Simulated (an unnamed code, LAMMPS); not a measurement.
# Which site? a vacancy of O in amorphous 59SiO2-29PbO-12Li2O (mol %) (133 atoms)

Aim: make a vacancy of O at several sites of amorphous 59SiO2-29PbO-12Li2O (mol %) (133 atoms), relax each, and compare their energies.

Main program and level: unnamed code; Kohn-Sham DFT, PBE, PAW (set soft_2), plane waves.

## Step 1: Set-up

The cell holds 133 atoms: 29 Si, 14 Pb, 12 Li and 78 O. Cell: a = 12.275 Å, b = 12.275 Å, c = 12.275 Å, α = 90.0°, β = 90.0°, γ = 90.0°. 133 atoms (29 Si, 14 Sr, 12 Li, 78 O) placed at random at 3.02 g/cm³, melted at 5000 K for 10 ps at fixed volume with the Morse and Coulomb pair potential with partial charges (Pedone, Malavasi, Menziani, Cormack and Segre, J. Phys. Chem. B 110, 11780 (2006)). Quenched from 5000 K to 300 K at 100 K/ps and fixed volume, held 10 ps at zero pressure, then minimised at fixed cell. Then Sr was replaced by Pb and the cell scaled by 1.008 (the potential has no terms for the new elements, so the cell is a start for a DFT relaxation).

What the set-up can't give: The quench rate of 100 K/ps far exceeds what a furnace or splat quench reaches, so expect more defects and frozen-in strain than in a real sample. The starting topology of bonds comes from the classical model, and needn't be the one that DFT or experiment would give. Only the Γ point is sampled, in a cell whose shortest periodic width is 12 Å. Spin–orbit coupling is left out, which matters for the levels of the heavy elements.

## Step 2: Single point at the start

A single point comes first, to see the forces before anything moves.

Input file input.yaml:

```yaml
crystal:
  lattice:
    - [12.27504, 0.0, 0.0]
    - [0.0, 12.27504, 0.0]
    - [0.0, 0.0, 12.27504]
  atoms:
    - { symbol: Si, position: [0.44774, 0.94888, 0.39898] }
    - { symbol: Si, position: [0.21004, 0.50522, 0.03667] }
    - { symbol: Si, position: [0.00879, 0.7076, 0.93363] }
    - { symbol: Si, position: [0.67551, 0.43188, 0.65046] }
    - { symbol: Si, position: [0.7482, 0.19411, 0.05476] }
    - { symbol: Si, position: [0.4919, 0.80104, 0.18572] }
    - { symbol: Si, position: [0.24526, 0.71786, 0.19125] }
    - { symbol: Si, position: [0.99704, 0.1093, 0.0313] }
    - { symbol: Si, position: [0.24371, 0.77214, 0.85847] }
    - { symbol: Si, position: [0.48171, 0.67652, 0.90927] }
    - { symbol: Si, position: [0.91334, 0.74931, 0.1685] }
    - { symbol: Si, position: [0.47898, 0.2433, 0.25469] }
    - { symbol: Si, position: [0.95298, 0.52111, 0.2783] }
    - { symbol: Si, position: [0.78522, 0.82188, 0.52109] }
    - { symbol: Si, position: [0.37779, 0.37696, 0.43972] }
    - { symbol: Si, position: [0.44475, 0.53036, 0.70046] }
    - { symbol: Si, position: [0.93901, 0.10989, 0.69579] }
    - { symbol: Si, position: [0.31511, 0.01194, 0.89012] }
    - { symbol: Si, position: [0.67531, 0.04772, 0.47809] }
    - { symbol: Si, position: [0.80169, 0.65278, 0.72108] }
    - { symbol: Si, position: [0.37168, 0.30942, 0.04454] }
    - { symbol: Si, position: [0.85235, 0.42133, 0.46892] }
    - { symbol: Si, position: [0.90823, 0.92743, 0.86626] }
    - { symbol: Si, position: [0.02153, 0.54804, 0.62255] }
    - { symbol: Si, position: [0.13661, 0.20117, 0.8423] }
    - { symbol: Si, position: [0.21025, 0.44873, 0.78373] }
    - { symbol: Si, position: [0.75375, 0.43034, 0.15467] }
    - { symbol: Si, position: [0.71696, 0.21329, 0.79188] }
    - { symbol: Si, position: [0.21947, 0.04796, 0.46946] }
    - { symbol: Pb, position: [0.9645, 0.02675, 0.37232] }
    - { symbol: Pb, position: [0.06413, 0.77494, 0.3814] }
    - { symbol: Pb, position: [0.14004, 0.28645, 0.2325] }
    [... 95 atom lines left out ...]
    - { symbol: O, position: [0.23947, 0.76913, 0.72706] }
    - { symbol: O, position: [0.72851, 0.48213, 0.03929] }
    - { symbol: O, position: [0.15202, 0.9338, 0.48573] }
    - { symbol: O, position: [0.72107, 0.93814, 0.53959] }
    - { symbol: O, position: [0.15104, 0.12744, 0.38728] }
    - { symbol: O, position: [0.86442, 0.31232, 0.40345] }
kpoints:
  mp_grid: { grid: [1, 1, 1] }
hamiltonian:
  xc: pbe
scf:
  occupations: { method: fermi_dirac, width: 0.025 }
output:
  forces: true
```

Command:

```sh
dft run input.yaml --threads 4 --pin off --max-ram 15872MiB --backend cpu --events-out ev --progress --plain --runs-dir out
```

Numbers of over 12 decimals in the logs are rounded to 6 here.

What it wrote:

```text
[...]
Pseudopotentials: kind: paw
Pseudopotential: Si, paw, valence charge 4, recommended cutoff 420 eV (normal), Si.paw
Pseudopotential: Pb, paw, valence charge 14, recommended cutoff 420 eV (normal), Pb.paw
Pseudopotential: Li, paw, valence charge 3, recommended cutoff 420 eV (normal), Li.paw
Pseudopotential: O, paw, valence charge 6, recommended cutoff 420 eV (normal), O.paw
[... 5 lines on functional and potentials left out ...]
Crystal: 133 atoms, lattice volume = 1849.561 Å³
Basis set: ecut = 420 eV, 36137 PW (Γ), exchange–correlation on 180×180×180 points (8 copies of the dense FFT grid, shifted against one another)
Bands: 541, of which v1, the nominal top of the filled ones, is band 408 counted from 1 (407 counted from 0)
Symmetry: 1 space group operations
Space group: P1 (ITA 1), of the structure as read, at distance tolerance 1.2e-4 Å
k-points: 1
[... 9 lines on functional and potentials left out ...]
Initial density: superposition of atomic densities (neutral atoms: chi_scale 0, normalization atom), corrected by the library's trained network
Initial wavefunctions: pseudopotential atomic-orbital guess
[...]
SCF iter   1: F=—  HF=-231950.217190 eV  |F-HF|=—  |Δ(HF+E_count)|=         —  Δρ=2.44e-3  dr2=1.81e-1  ethr=1.77e-3  ⟨swp⟩=6.0  Hψ=2522  notcnv=0  defer=67
preconditioner: auto → Resta (q_TF=auto, 2.380 Å⁻¹)  ε∞=3.3  [insulator: Δε(μ)=2.493 eV  Ē_g=15.941 eV  σ=0.025 eV  W_gap=1.00  n_scr=436 (ndim 8)  ℏωp=24.3 eV  f_vac=0.088  D(μ)=0.00/eV (n_scr^D=0)  ε∞_Penn≈3.3]
SCF iter   2: F=—  HF=-231950.198790 eV  |F-HF|=—  |Δ(HF+E_count)|=   1.84e-2  Δρ=1.34e-3  dr2=3.87e-2  ethr=2.22e-5  ⟨swp⟩=2.0  Hψ=833  notcnv=0  defer=129
SCF iter   3: F=—  HF=-231950.196825 eV  |F-HF|=—  |Δ(HF+E_count)|=   1.97e-3  Δρ=6.25e-4  dr2=1.19e-2  ethr=4.75e-6  ⟨swp⟩=2.0  Hψ=778  notcnv=0  defer=61
automatic band count: iteration 3 solves 473 bands in place of 541: the levels show a gap, and the empty bands left out lie too high to hold charge; the band table lists the bands solved (type scf.n_extra_bands for more)
SCF iter   4: F=—  HF=-231950.195785 eV  |F-HF|=—  |Δ(HF+E_count)|=   1.04e-3  Δρ=2.29e-4  dr2=1.14e-3  ethr=1.46e-6  ⟨swp⟩=2.0  Hψ=771  notcnv=0  defer=61
SCF iter   5: F=—  HF=-231950.195828 eV  |F-HF|=—  |Δ(HF+E_count)|=   4.31e-5  Δρ=1.47e-4  dr2=3.97e-4  ethr=1.39e-7  ⟨swp⟩=2.0  Hψ=771  notcnv=0  defer=61
[...]
SCF iter   9: F=—  HF=-231950.200244 eV  |F-HF|=—  |Δ(HF+E_count)|=   9.47e-7  Δρ=4.62e-6  dr2=3.69e-7  ethr=1.34e-10  ⟨swp⟩=2.0  Hψ=779  notcnv=0  defer=61
SCF iter  10: F=-231950.200244 eV  HF=-231950.200244 eV  |F-HF|=2.23e-8  |Δ(HF+E_count)|=   4.16e-8  Δρ=1.46e-6  dr2=4.18e-8  ethr=1.23e-11  ⟨swp⟩=2.0  Hψ=1672  notcnv=0
SCF 1 converged in 10 iterations: F = -231950.200244 eV  dr2 = 4.18e-8
[...]
SCF converged after 10 iterations
Free energy (F): -231950.200244 eV
Harris-Foulkes:  -231950.200244 eV  (|F-HF|=2.23e-8)
Internal energy: -231950.200244 eV  (E = F + TS)
E sigma→0 (E₀):  -231950.200244 eV
Fermi energy:    6.013348 eV
--- Per-component energies (eV) ---
[...]
Σ components = -231950.200244   (vs F -231950.200244, Δ=0.00e0)
--- Forces (eV/Å), atoms counted from 1 ---
  atom   1  Si     0.42424668    -0.45876206     0.47908596
  atom   2  Si     0.91165291    -0.81323681     0.43081366
  atom   3  Si    -0.54996274     0.68686356     0.58836101
  atom   4  Si     1.08524145     1.61616035     0.51576765
[...]
atom 133  O     -0.28546022    -2.12081273    -0.22982381
  max |Σ_I F_I| component: 1.05e-4 eV/Å
```

Wall time 9.1 s (4 threads of AMD EPYC 9R45, shared host); peak memory 2.9 GiB; 34 s of CPU time.

In the SCF lines HF is the Harris–Foulkes energy and dr2 the Hartree energy of the density residual, in eV; the loop may stop once dr2 is under the threshold and the program's other checks hold. Hψ counts applications of the Hamiltonian.

The r.m.s. force at the start is 0.88 eV/Å.

## Step 3: Relaxation

The atoms are relaxed in the fixed cell, aiming at the force tolerance of the input.

Input file input.yaml:

```yaml
crystal:
  lattice:
    - [12.27504, 0.0, 0.0]
    - [0.0, 12.27504, 0.0]
    - [0.0, 0.0, 12.27504]
  atoms:
    [... the 133 atom lines of step 2 ...]
kpoints:
  mp_grid: { grid: [1, 1, 1] }
hamiltonian:
  xc: pbe
scf:
  occupations: { method: fermi_dirac, width: 0.025 }
output:
  forces: true
relax:
  f_tol: 0.05
  max_steps: 120
```

What it wrote:

```text
[...]
Crystal: 133 atoms, lattice volume = 1849.561 Å³
Basis set: ecut = 420 eV, 36137 PW (Γ), exchange–correlation on 180×180×180 points (8 copies of the dense FFT grid, shifted against one another)
Bands: 541, of which v1, the nominal top of the filled ones, is band 408 counted from 1 (407 counted from 0)
Symmetry: 1 space group operations
[...]
k-points: 1
[...]
SCF iter   1: F=—  HF=-231950.217191 eV  |F-HF|=—  |Δ(HF+E_count)|=         —  Δρ=2.44e-3  dr2=1.81e-1  ethr=1.77e-3  ⟨swp⟩=6.0  Hψ=2522  notcnv=0  defer=67
[...]
SCF iter   6: F=-231950.200228 eV  HF=-231950.200226 eV  |F-HF|=1.70e-6  |Δ(HF+E_count)|=   1.06e-8  Δρ=4.41e-5  dr2=3.75e-5  ethr=7.66e-9  ⟨swp⟩=2.0  Hψ=1709  notcnv=0
SCF 1 converged in 6 iterations: F = -231950.200228 eV  dr2 = 3.75e-5
[...]
relax step   1: F+E_penalty+E_count = -231950.20022784 eV  Δ(F+E_penalty+E_count) = +0.000e0 eV  max|allowed force component| = 3.435e0 eV/Å  Δτ_max = 0.0000 Å  (6 SCF iters, dr2 threshold 6.25e-5 eV, accepted)
[...]
relax step   2: F+E_penalty+E_count = -231953.70595378 eV  Δ(F+E_penalty+E_count) = -3.506e0 eV  max|allowed force component| = 1.752e0 eV/Å  Δτ_max = 0.1963 Å  (6 SCF iters, dr2 threshold 1.00e-4 eV, accepted)
[...]
relax step   3: F+E_penalty+E_count = -231955.94512151 eV  Δ(F+E_penalty+E_count) = -2.239e0 eV  max|allowed force component| = 8.601e-1 eV/Å  Δτ_max = 0.1971 Å  (7 SCF iters, dr2 threshold 1.00e-4 eV, accepted)
relax step   4: F+E_penalty+E_count = -231956.74758617 eV  Δ(F+E_penalty+E_count) = -8.025e-1 eV  max|allowed force component| = 4.581e-1 eV/Å  Δτ_max = 0.2000 Å  (7 SCF iters, dr2 threshold 1.00e-4 eV, accepted)
relax step   5: F+E_penalty+E_count = -231957.15889797 eV  Δ(F+E_penalty+E_count) = -4.113e-1 eV  max|allowed force component| = 5.275e-1 eV/Å  Δτ_max = 0.1956 Å  (7 SCF iters, dr2 threshold 5.06e-5 eV, accepted)
relax step   6: F+E_penalty+E_count = -231957.35695801 eV  Δ(F+E_penalty+E_count) = -1.981e-1 eV  max|allowed force component| = 4.821e-1 eV/Å  Δτ_max = 0.1022 Å  (6 SCF iters, dr2 threshold 7.89e-5 eV, accepted)
relax step   7: F+E_penalty+E_count = -231957.60664975 eV  Δ(F+E_penalty+E_count) = -2.497e-1 eV  max|allowed force component| = 5.213e-1 eV/Å  Δτ_max = 0.2000 Å  (7 SCF iters, dr2 threshold 1.00e-4 eV, accepted)
relax step   8: F+E_penalty+E_count = -231957.75843336 eV  Δ(F+E_penalty+E_count) = -1.518e-1 eV  max|allowed force component| = 4.861e-1 eV/Å  Δτ_max = 0.1950 Å  (7 SCF iters, dr2 threshold 1.00e-4 eV, accepted)
relax step   9: F+E_penalty+E_count = -231957.86190186 eV  Δ(F+E_penalty+E_count) = -1.035e-1 eV  max|allowed force component| = 3.769e-1 eV/Å  Δτ_max = 0.1274 Å  (6 SCF iters, dr2 threshold 1.00e-4 eV, accepted)
relax step  10: F+E_penalty+E_count = -231957.96217446 eV  Δ(F+E_penalty+E_count) = -1.003e-1 eV  max|allowed force component| = 3.636e-1 eV/Å  Δτ_max = 0.1752 Å  (6 SCF iters, dr2 threshold 8.54e-5 eV, accepted)
relax step  11: F+E_penalty+E_count = -231958.02038909 eV  Δ(F+E_penalty+E_count) = -5.821e-2 eV  max|allowed force component| = 3.550e-1 eV/Å  Δτ_max = 0.0487 Å  (5 SCF iters, dr2 threshold 7.95e-5 eV, accepted)
relax step  12: F+E_penalty+E_count = -231958.14629012 eV  Δ(F+E_penalty+E_count) = -1.259e-1 eV  max|allowed force component| = 1.725e-1 eV/Å  Δτ_max = 0.2000 Å  (6 SCF iters, dr2 threshold 1.00e-4 eV, accepted)
relax step  13: F+E_penalty+E_count = -231958.18228983 eV  Δ(F+E_penalty+E_count) = -3.600e-2 eV  max|allowed force component| = 1.881e-1 eV/Å  Δτ_max = 0.0924 Å  (7 SCF iters, dr2 threshold 7.02e-6 eV, accepted)
relax step  14: F+E_penalty+E_count = -231958.21506784 eV  Δ(F+E_penalty+E_count) = -3.278e-2 eV  max|allowed force component| = 1.510e-1 eV/Å  Δτ_max = 0.0433 Å  (6 SCF iters, dr2 threshold 8.35e-6 eV, accepted)
relax step  15: F+E_penalty+E_count = -231958.27730133 eV  Δ(F+E_penalty+E_count) = -6.223e-2 eV  max|allowed force component| = 1.995e-1 eV/Å  Δτ_max = 0.2000 Å  (7 SCF iters, dr2 threshold 1.47e-5 eV, accepted)
relax step  16: F+E_penalty+E_count = -231958.31924220 eV  Δ(F+E_penalty+E_count) = -4.194e-2 eV  max|allowed force component| = 1.848e-1 eV/Å  Δτ_max = 0.0893 Å  (6 SCF iters, dr2 threshold 2.57e-5 eV, accepted)
relax step  17: F+E_penalty+E_count = -231958.35700277 eV  Δ(F+E_penalty+E_count) = -3.776e-2 eV  max|allowed force component| = 1.874e-1 eV/Å  Δτ_max = 0.0889 Å  (6 SCF iters, dr2 threshold 2.93e-5 eV, accepted)
relax step  18: F+E_penalty+E_count = -231958.38624894 eV  Δ(F+E_penalty+E_count) = -2.925e-2 eV  max|allowed force component| = 2.410e-1 eV/Å  Δτ_max = 0.1051 Å  (6 SCF iters, dr2 threshold 3.01e-5 eV, accepted)
relax step  19: F+E_penalty+E_count = -231958.41875365 eV  Δ(F+E_penalty+E_count) = -3.250e-2 eV  max|allowed force component| = 2.794e-1 eV/Å  Δτ_max = 0.0835 Å  (6 SCF iters, dr2 threshold 5.81e-5 eV, accepted)
relax step  20: F+E_penalty+E_count = -231958.45724787 eV  Δ(F+E_penalty+E_count) = -3.849e-2 eV  max|allowed force component| = 2.340e-1 eV/Å  Δτ_max = 0.1164 Å  (6 SCF iters, dr2 threshold 7.81e-5 eV, accepted)
relax step  21: F+E_penalty+E_count = -231958.48763697 eV  Δ(F+E_penalty+E_count) = -3.039e-2 eV  max|allowed force component| = 2.257e-1 eV/Å  Δτ_max = 0.0639 Å  (6 SCF iters, dr2 threshold 3.84e-5 eV, accepted)
relax step  22: F+E_penalty+E_count = -231958.49859234 eV  Δ(F+E_penalty+E_count) = -1.096e-2 eV  max|allowed force component| = 1.944e-1 eV/Å  Δτ_max = 0.2000 Å  (7 SCF iters, dr2 threshold 3.57e-5 eV, accepted)
relax step  23: F+E_penalty+E_count = -231958.54956588 eV  Δ(F+E_penalty+E_count) = -5.097e-2 eV  max|allowed force component| = 9.580e-2 eV/Å  Δτ_max = 0.0491 Å  (6 SCF iters, dr2 threshold 2.80e-5 eV, accepted)
relax step  24: F+E_penalty+E_count = -231958.55622011 eV  Δ(F+E_penalty+E_count) = -6.654e-3 eV  max|allowed force component| = 6.782e-2 eV/Å  Δτ_max = 0.0196 Å  (8 SCF iters, accepted)
relax step  25: F+E_penalty+E_count = -231958.54808179 eV  Δ(F+E_penalty+E_count) = +8.138e-3 eV  max|allowed force component| = 2.117e-1 eV/Å  Δτ_max = 0.1685 Å  (10 SCF iters, rejected (line search))
relax step  26: F+E_penalty+E_count = -231958.57315810 eV  Δ(F+E_penalty+E_count) = -1.694e-2 eV  max|allowed force component| = 5.074e-2 eV/Å  Δτ_max = 0.0826 Å  (9 SCF iters, accepted)
relax step  27: F+E_penalty+E_count = -231958.57871350 eV  Δ(F+E_penalty+E_count) = -5.555e-3 eV  max|allowed force component| = 8.308e-2 eV/Å  Δτ_max = 0.0783 Å  (9 SCF iters, accepted)
relax step  28: F+E_penalty+E_count = -231958.58283000 eV  Δ(F+E_penalty+E_count) = -4.117e-3 eV  max|allowed force component| = 8.947e-2 eV/Å  Δτ_max = 0.0418 Å  (6 SCF iters, dr2 threshold 3.86e-6 eV, accepted)
relax step  29: F+E_penalty+E_count = -231958.58981474 eV  Δ(F+E_penalty+E_count) = -6.985e-3 eV  max|allowed force component| = 7.837e-2 eV/Å  Δτ_max = 0.0665 Å  (6 SCF iters, dr2 threshold 8.01e-6 eV, accepted)
relax step  30: F+E_penalty+E_count = -231958.59260791 eV  Δ(F+E_penalty+E_count) = -2.793e-3 eV  max|allowed force component| = 6.769e-2 eV/Å  Δτ_max = 0.0497 Å  (6 SCF iters, dr2 threshold 4.71e-6 eV, accepted)
relax step  31: F+E_penalty+E_count = -231958.59500957 eV  Δ(F+E_penalty+E_count) = -2.402e-3 eV  max|allowed force component| = 5.023e-2 eV/Å  Δτ_max = 0.0379 Å  (6 SCF iters, dr2 threshold 3.42e-6 eV, accepted)
relax step  32: F+E_penalty+E_count = -231958.45935018 eV  Δ(F+E_penalty+E_count) = +1.357e-1 eV  max|allowed force component| = 3.341e-1 eV/Å  Δτ_max = 0.1733 Å  (10 SCF iters, rejected (line search))
[...]
relax step  33: F+E_penalty+E_count = -231958.60010170 eV  Δ(F+E_penalty+E_count) = -5.092e-3 eV  max|allowed force component| = 2.601e-2 eV/Å  Δτ_max = 0.0268 Å  (10 SCF iters, accepted)
SCF converged after 10 iterations
Free energy (F): -231958.600102 eV
[...]
Internal energy: -231958.600102 eV  (E = F + TS)
E sigma→0 (E₀):  -231958.600102 eV
Fermi energy:    6.156405 eV
[...]
--- Forces (eV/Å), atoms counted from 1 ---
  atom   1  Si     0.00808220     0.02600540     0.00619773
  atom   2  Si    -0.00147134     0.00052669     0.00240917
  atom   3  Si     0.00525473     0.00273893     0.00312407
  atom   4  Si    -0.00328603    -0.00208495     0.00945717
  atom   5  Si    -0.00037173     0.00015469     0.00527287
  atom   6  Si    -0.00716522     0.01845205    -0.01401049
  atom   7  Si    -0.00326881     0.00105926    -0.00155998
  atom   8  Si    -0.00375417     0.01641555     0.01849958
  atom   9  Si    -0.00282327     0.00393353    -0.01014594
  atom  10  Si    -0.00747632    -0.00279860     0.00745012
  atom  11  Si     0.01750102     0.01126430     0.00108520
  atom  12  Si     0.01593714     0.00563374    -0.00418973
  atom  13  Si    -0.00245707     0.00392905    -0.01749614
  atom  14  Si    -0.01043483     0.01982252    -0.00190657
[...]
atom 132  O      0.00093152    -0.00042467    -0.00330072
  atom 133  O     -0.00585988     0.00057116    -0.00228491
  max |Σ_I F_I| component: 8.01e-5 eV/Å
--- Relaxed structure (33 steps of the walk, 31 accepted, 0 SCFs on fresh bases) ---
  F+E_penalty+E_count = -231958.60010170 eV   max|allowed force component| = 2.601e-2 eV/Å
  atoms:
    - { symbol: Si, position: [0.415911, 0.931907, 0.419095] }
    - { symbol: Si, position: [0.210835, 0.511101, 0.036573] }
    - { symbol: Si, position: [0.015698, 0.725653, 0.940137] }
    - { symbol: Si, position: [0.663140, 0.451288, 0.651545] }
[...]
- { symbol: O, position: [0.852703, 0.295541, 0.434700] }
```

The job ended after 3.5 min (4 threads; peak memory 3 GiB).

The relaxation converged after 33 steps, 8.40 eV below its start, with a largest force component of 0.026 eV/Å.

[end of part 1 of 3]

[Logs are printed without paths, hosts, clocks, repeated set-up lines and the standing remarks that a program may print on its own settings, such as how far it seeks lower states.]

[Hosts, paths, dates, database ids (printed as entryN), source tags and the programs' standing remarks are cut or masked in the printed files.]
